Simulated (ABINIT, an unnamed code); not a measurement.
# A GW chain in ABINIT: WN2 (P-6m2), part 3 of 3

How does a plane-wave GW calculation on WN2 (P-6m2) run from the first input to the gap?

ABINIT 10.8.3.22 (patched build); LDA and many-body steps on it, plane waves. Known limits of the many-body steps: not at the basis limit; no spin-orbit coupling; coarse k mesh.

So far. Step 3 (Bands along the symmetry lines): The gap is 1.179 eV, −0.081 eV from the run before at this level. Step 4 (Empty states on the mesh, 3×3×4 mesh, 30 bands): On this mesh the gap is 1.260 eV.

**5. Screening, 3×3×4 mesh, 26 bands, screening to 98 eV**

The RPA dielectric matrix is built and inverted for each q.

This step: RPA screening on LDA, plane waves, norm-conserving pseudopotentials.

run.abi reads:

```
acell 3*1.0 Angstrom
rprim 
  2.916411721865 -0.000000000017 0.000000000000
  -1.458205860918 2.525686639039 0.000000000000
  0.000000000000 0.000000000000 3.901108730000
ntypat 2
znucl 74 7
natom 3
typat 1 2 2
xred 
  0.666666666667 0.333333333333 0.500000000000
  0.000000000000 -0.000000000000 0.818249040000
  0.000000000000 -0.000000000000 0.181750960000
pp_dirpath "pseudos"
pseudos "W.upf, N.upf"
ecut 36
ngkpt 3 3 4
nshiftk 1
shiftk 0 0 0
kptopt 1
chksymbreak 0
istwfk *1
occopt 1
irdwfk 1
optdriver 3
nband 26
ecuteps 3.6
inclvkb 2
awtr 1
symchi 1
indata_prefix "in"
outdata_prefix "out"
tmpdata_prefix "tmp"
```

On the command line:

```
$ abinit run.abi > log
```

Numbers of over 12 decimals in the logs are rounded to 6 here.

Log:

```text
.Version 10.8.3.22 of ABINIT. v10.8.2 released Aug 2026.

 Symmetries : space group P-6 m 2 (#187); Bravais hP (primitive hexag.)
[... echo of the input left out ...]
== DATASET  1 ==================================================================
-   mpi_nproc: 1, omp_nthreads: -1 (-1 if OMP is not activated)

--- !DatasetInfo
iteration_state: {dtset: 1, }
dimensions: {natom: 3, nkpt: 9, mband: 26, nsppol: 1, nspinor: 1, nspden: 1, mpw: 2041, }
cutoff_energies: {ecut:  36.0, pawecutdg:  -1.0, }
electrons: {nelect:   2.40000000E+01, charge:   0.00000000E+00, occopt:   1.00000000E+00, tsmear:   1.00000000E-02, }

 SCREENING: Calculation of the susceptibility and dielectric matrices

 Based on a program developped by R.W. Godby, V. Olevano, G. Onida, and L. Reining.
 Incorporated in ABINIT by V. Olevano, G.-M. Rignanese, and M. Torrent.
.Using double precision arithmetic ; gwpc =  8

[... cell and pseudopotentials left out ...]
--------------------------------------------------------------------------------

 ==== K-mesh for the wavefunctions ====
 Number of points in the irreducible wedge :     9
[... list of points left out ...]
 Together with 12 symmetry operations and time-reversal symmetry
 yields    36 points in the full Brillouin Zone.

 ==== Q-mesh for the screening function ====
 Number of points in the irreducible wedge :     9
[... list of points left out ...]
 Together with 12 symmetry operations and time-reversal symmetry
 yields    36 points in the full Brillouin Zone.

 setmesh: FFT mesh size selected  =    18x   18x   27
          total number of points  =         8748

 vcoul_init : cutoff-mode = AUXILIARY_FUNCTION
 q-points for optical limit:   1
     1)      0.000010    0.000020    0.000030

- screening: taking advantage of time-reversal symmetry
- Maximum band index for partially occupied states nbvw = 12
- Remaining bands to be divided among processors   nbcw = 14
- Number of bands treated by each node ~14

 Number of electrons calculated from density =   24.0000; Expected =   24.0000
 average of density, n =  0.123765
 r_s =    1.2448
 omega_plasma =   33.9355 [eV]

 calculating chi0 at frequencies [eV] :
  1    0.000000E+00    0.000000E+00
  2    0.000000E+00    3.393554E+01

--------------------------------------------------------------------------------
  q-point number  1        q = ( 0.000000, 0.000000, 0.000000) [r.l.u.]
--------------------------------------------------------------------------------
[... chi0 elements left out ...]
 For q-point:  0.000010 0.000020 0.000030
  dielectric constant =  17.2056
  dielectric constant without local fields =  18.5114

  Average fulfillment of the sum rule on Im[epsilon] for q-point    1 :     31.58  [%]
[... wings left out ...]
  q-point number  2        q = ( 0.333333, 0.000000, 0.000000) [r.l.u.]
--------------------------------------------------------------------------------
[... chi0 elements left out ...]
  Average fulfillment of the sum rule on Im[epsilon] for q-point    2 :     50.17  [%]

 [... 7 further q-points ...]
```

This step gave:

```yaml
eps_infinity_with_local_fields_on_this_mesh_along_the_program_s_q_direction: 17.21
the_same_without_local_fields: 18.51
plasma_frequency: 33.94 eV
plane_waves_in_the_screening_matrix: 61
```

Local fields lower ε∞ by 7 %. On a Γ-centred mesh this coarse the value itself is usually too large, while a short band sum pulls it down.

**6. Self-energy, 3×3×4 mesh, 26 bands, screening to 98 eV**

The self-energy is evaluated for the states that the input lists, and the levels follow from it, in one-shot runs by the linearised quasiparticle equation.

This step: G0W0 on LDA, plane waves, norm-conserving pseudopotentials.

Changes to run.abi since step 5:

```diff
@@ -24,8 +24,19 @@
 irdwfk 1
-optdriver 3
+optdriver 4
 nband 26
+gwcalctyp 0
+ecutsigx 36
+symsigma 1
+nkptgw 3
+kptgw 
+  0.3333333333 0.3333333333 0.5000000000
+  0.3333333333 0.3333333333 0.0000000000
+  0.0000000000 0.0000000000 0.0000000000
+bdgw 
+  11 14
+  11 14
+  10 14
 ecuteps 3.6
-inclvkb 2
-awtr 1
-symchi 1
+irdscr 1
+ppmodel 1
 indata_prefix "in"
```

On the command line:

```
$ abinit run.abi > log
```

Log:

```text
.Version 10.8.3.22 of ABINIT. v10.8.2 released Aug 2026.

 Symmetries : space group P-6 m 2 (#187); Bravais hP (primitive hexag.)
[... echo of the input left out ...]
== DATASET  1 ==================================================================
-   mpi_nproc: 1, omp_nthreads: -1 (-1 if OMP is not activated)

--- !DatasetInfo
iteration_state: {dtset: 1, }
dimensions: {natom: 3, nkpt: 9, mband: 26, nsppol: 1, nspinor: 1, nspden: 1, mpw: 2041, }
cutoff_energies: {ecut:  36.0, pawecutdg:  -1.0, }
electrons: {nelect:   2.40000000E+01, charge:   0.00000000E+00, occopt:   1.00000000E+00, tsmear:   1.00000000E-02, }

 SIGMA: Calculation of the GW corrections

 Based on a program developped by R.W. Godby, V. Olevano, G. Onida, and L. Reining.
 Incorporated in ABINIT by V. Olevano, G.-M. Rignanese, and M. Torrent.
.Using double precision arithmetic ; gwpc =  8

[... cell and pseudopotentials left out ...]
--------------------------------------------------------------------------------

 ==== K-mesh for the wavefunctions ====
 Number of points in the irreducible wedge :     9
[... list of points left out ...]
 Together with 12 symmetry operations and time-reversal symmetry
 yields    36 points in the full Brillouin Zone.

 ==== Q-mesh for screening function ====
 Number of points in the irreducible wedge :     9
[... list of points left out ...]
 Together with 12 symmetry operations and time-reversal symmetry
 yields    36 points in the full Brillouin Zone.

 vcoul_init : cutoff-mode = AUXILIARY_FUNCTION
 q-points for optical limit:   1
     1)      0.000010    0.000020    0.000030
 setmesh: FFT mesh size selected  =    25x   25x   40
          total number of points  =        25000

 Number of electrons calculated from density =   24.0000; Expected =   24.0000
 average of density, n =  0.123765
 r_s =    1.2448
 omega_plasma =   33.9355 [eV]

 === KS Band Gaps ===
  >>>> For spin  1
   Minimum direct gap =   1.6519 [eV], located at k-point      :   0.3333  0.3333  0.5000
   Fundamental gap    =   1.2604 [eV], Top of valence bands at :   0.3333  0.3333  0.5000
                                       Bottom of conduction at :   0.3333  0.3333  0.0000
 SIGMA fundamental parameters:
 PLASMON POLE MODEL  1
 number of plane-waves for SigmaX                 2041
 number of plane-waves for SigmaC and W             61
 number of plane-waves for wavefunctions          2041
 number of bands                                    26
 number of independent spin polarizations            1
 number of spinorial components                      1
 number of k-points in IBZ                           9
 number of q-points in IBZ                           9
 number of symmetry operations                      12
 number of k-points in BZ                           36
 number of q-points in BZ                           36
 number of frequencies for dSigma/dE                 9
 frequency step for dSigma/dE [eV]                0.25
 number of omega for Sigma on real axis              0
 max omega for Sigma on real axis  [eV]           0.00
 zcut for avoiding poles [eV]                     0.10

 EPSILON^-1 parameters (SCR file):
 dimension of the eps^-1 matrix on file             61
 dimension of the eps^-1 matrix used                61
 number of plane-waves for wavefunctions          2041
 number of bands                                    26
 number of q-points in IBZ                           9
 number of frequencies                               2
 number of real frequencies                          1
 number of imag frequencies                          1

 matrix elements of self-energy operator (all in [eV])

 Perturbative Calculation

--- !SelfEnergy_ee
iteration_state: {dtset: 1, }
kpoint     : [   0.333,    0.333,    0.500, ]
spin       : 1
KS_gap     :    1.652
QP_gap     :    2.000
Delta_QP_KS:    0.348
data: !SigmaeeData |
     Band     E0 <VxcDFT>   SigX SigC(E0)      Z dSigC/dE  Sig(E)    E-E0       E
       11  10.580 -15.275 -17.954   3.536   0.810  -0.234 -14.580   0.694  11.274
       12  14.224 -17.990 -18.782   2.421   0.812  -0.232 -16.669   1.322  15.545
       13  15.875 -17.786 -12.303  -3.440   0.817  -0.224 -16.116   1.669  17.545
       14  16.050 -17.592 -12.518  -2.781   0.819  -0.220 -15.713   1.879  17.929

--- !SelfEnergy_ee
iteration_state: {dtset: 1, }
kpoint     : [   0.333,    0.333,    0.000, ]
spin       : 1
KS_gap     :    2.046
QP_gap     :    2.860
Delta_QP_KS:    0.815
data: !SigmaeeData |
     Band     E0 <VxcDFT>   SigX SigC(E0)      Z dSigC/dE  Sig(E)    E-E0       E
       11  12.821 -16.371 -17.254   2.319   0.819  -0.221 -15.195   1.176  13.997
       12  13.438 -17.775 -20.404   3.886   0.802  -0.247 -16.767   1.008  14.446
       13  15.484 -17.168 -12.251  -2.695   0.820  -0.219 -15.345   1.822  17.306
       14  18.904 -19.085 -12.191  -4.355   0.805  -0.242 -17.041   2.044  20.948

--- !SelfEnergy_ee
iteration_state: {dtset: 1, }
kpoint     : [   0.000,    0.000,    0.000, ]
spin       : 1
KS_gap     :    2.511
QP_gap     :    3.115
Delta_QP_KS:    0.604
data: !SigmaeeData |
     Band     E0 <VxcDFT>   SigX SigC(E0)      Z dSigC/dE  Sig(E)    E-E0       E
       10  12.115 -17.958 -19.689   3.169   0.805  -0.242 -16.800   1.158  13.274
       11  12.115 -17.958 -19.689   3.169   0.805  -0.242 -16.800   1.158  13.274
       12  13.045 -16.557 -17.248   2.234   0.819  -0.221 -15.293   1.264  14.309
       13  15.556 -17.597 -12.717  -2.595   0.818  -0.223 -15.729   1.868  17.424
       14  15.556 -17.597 -12.717  -2.595   0.818  -0.223 -15.729   1.868  17.424

== END DATASET(S) ==============================================================
================================================================================

 -outvars: echo values of variables after computation  --------
           etotal      0.0000000000E+00
            nband          26
             nkpt           9
          spgroup         187
 [... the other variables as echoed above ...]

 Calculation completed.
```

Numbers from this step:

- G0W0 gap on the points computed: 1.761 eV
- starting gap on the mesh: 1.260 eV
- k of the valence top: 0.3333, 0.3333, 0.5
- k of the conduction bottom: 0.3333, 0.3333, 0
- Z at the valence top: 0.812
- Z at the conduction bottom: 0.82
- least direct G0W0 gap on the computed points: 2.000 eV

The gap on the mesh goes from 1.26 eV to 1.76 eV, a correction of +0.50 eV.

Limits: finite bands, cutoff and mesh; no spin-orbit coupling; coarse k mesh. v1 is the top filled band, c1 the lowest empty one. The levels before and after the correction (eV, zero at the valence-band top of each column):

|  | conduction bottom | valence top |
| --- | --- | --- |
| Kohn-Sham | 1.26 | 0.00 |
| G0W0 | 1.76 | 0.00 |

|  | level | energy (eV) |
| --- | --- | --- |
| Kohn-Sham | (0.333 0.333 0.5) v2 | -3.644 |
| Kohn-Sham | (0.333 0.333 0.5) v1 | 0.000 |
| Kohn-Sham | (0.333 0.333 0.5) c1 | 1.652 |
| Kohn-Sham | (0.333 0.333 0.5) c2 | 1.827 |
| Kohn-Sham | (0.333 0.333 0) v2 | -1.402 |
| Kohn-Sham | (0.333 0.333 0) v1 | -0.785 |
| Kohn-Sham | (0.333 0.333 0) c1 | 1.260 |
| Kohn-Sham | (0.333 0.333 0) c2 | 4.680 |
| G0W0 | (0.333 0.333 0.5) v2 | -4.271 |
| G0W0 | (0.333 0.333 0.5) v1 | 0.000 |
| G0W0 | (0.333 0.333 0.5) c1 | 2.000 |
| G0W0 | (0.333 0.333 0.5) c2 | 2.384 |
| G0W0 | (0.333 0.333 0) v2 | -1.548 |
| G0W0 | (0.333 0.333 0) v1 | -1.099 |
| G0W0 | (0.333 0.333 0) c1 | 1.761 |
| G0W0 | (0.333 0.333 0) c2 | 5.403 |

**8. Summary of results**

* LDA gap: 1.18 eV, indirect
* G0W0 gap on the mesh: 1.76 eV
* G0W0 gap over the zone (rigid shift): 1.68 eV
* GW settings: 3×3×4 mesh, 26 bands, screening to 98 eV, Godby-Needs plasmon pole
* known limits: not at the basis limit; no spin-orbit coupling; coarse k mesh

G0W0 moves the gap on the mesh from 1.26 eV to 1.76 eV (+0.50 eV), with Z of 0.81 and 0.82 at the edges. The mesh misses the band edges by 0.08 eV in all; a rigid shift gives 1.68 eV for the zone. Local fields lower the RPA ε∞ on this mesh from 18.51 to 17.21; a Γ-centred mesh this coarse tends to raise both, most where the direct gap is narrow, while a short band sum lowers them. Only 3 of the mesh's irreducible points were corrected, so a valley elsewhere could overtake. Bands and cutoff are finite, so the gap is not at the basis limit. The miss can reach some tenths of an eV and take either sign; the mesh is an error of its own. In the G0W0 run levels were corrected at 3 k points alone, so a gap called «on the mesh» is the least over those, and an edge elsewhere would be missed. A denser mesh or path gives a starting gap of 1.18 eV: the GW mesh misses a band edge, so its gaps are not the fundamental one. The 3×3×4 mesh is coarse for this cell, which bears on the long-range parts of exchange and screening. The many-body steps are scalar-relativistic: spin-orbit coupling is not in them.

[Paths, hosts, dates, memory and timing lines, banners, echoed tables and standing remarks are left out of the program output.]

[Logs are printed without paths, hosts, clocks, repeated set-up lines and the standing remarks that a program may print on its own settings, such as how far it seeks lower states.]

[Runs of the session that timed out or met a known fault of the program may be left out.]

[Hosts, paths, dates, database ids (printed as entryN), source tags and the programs' standing remarks are cut or masked in the printed files.]

[G0W0 gaps are taken among the corrected bands and points alone; a level outside them can change the order at an edge.]

[Where the unnamed code stands beside ABINIT at settings called matched, ABINIT's density can come from a denser mesh and the files from another edition; pairs whose starting gaps differed by over 0.03 eV were left out, so agreement reads better than it is.]
